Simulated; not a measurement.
Entries from a set of simulations; values are calculated unless marked as measured.

## Relaxing a frame of liquid (K,Cs,Na)F from 1100 K (106 atoms)

The cell holds 106 atoms: 22 K, 6 Cs, 25 Na and 53 F. Its edges and angles: a = 13.427 Å, b = 13.427 Å, c = 13.427 Å, α = 90.0°, β = 90.0°, γ = 90.0°. 106 atoms (22 K, 6 Cs, 25 Na, 53 F) placed at random at 2.13 g/cm^3, melted at 1600 K for 10 ps at fixed volume with the Lennard-Jones and Coulomb ion parameters for SPC/E (Joung and Cheatham, J. Phys. Chem. B 112, 9020 (2008)), full charges. Snapshot at the end of a hold of 15 ps at 1100 K and zero pressure.; then relaxed.

- method: Kohn-Sham DFT, PBE, PAW (set soft_2), plane waves
- program: unnamed code
- settings of one run: cutoff 420 eV, 1×1×1 k-mesh, fixed occupations
- cost: 3 runs, 12 min in all on 4 threads of Intel Xeon Platinum 8259CL at 2.50GHz (Skylake/Cascade Lake), shared host (the runs of this entry)
- notes: One k-point samples the zone, so gaps and level spacings can miss the band edges. The program’s warnings: xc potential rough in thin density. The highest filled and lowest empty levels differ by 4.61 eV (at Γ alone); a semilocal functional tends to put such gaps too low. In a disordered cell it changes from sample to sample and from frame to frame. Only the Γ point is sampled, in a cell whose shortest periodic width is 13 Å. No spin–orbit coupling is included, so levels derived from the heavy atoms are approximate.
- energy change in the relaxation: -116.7 meV/atom
- r.m.s. displacement: 0.992 Å
- largest displacement: 2.275 Å
- free energy per atom: -1396.1043 eV/atom
- pressure: -0.8995 GPa
- r.m.s. force component: 0.00632 eV/Å
- spacing of highest filled and lowest empty level: 4.605 eV
- wall time of the 3 DFT runs: 12 min

Relaxation lowers the energy by 117 meV/atom and moves atoms by 0.99 Å r.m.s.; the r.m.s. force component goes from 0.33 to 0.0063 eV/Å, the pressure goes from -1.8 to -0.90 GPa, and the gap from 3.52 to 4.61 eV. From the first step to the last the energy fell by 12.371 eV, and the largest move was 2.27 Å (Cs28).

[Hosts, paths, dates, database ids (printed as entryN), source tags and the programs' standing remarks are cut or masked in the printed files.]
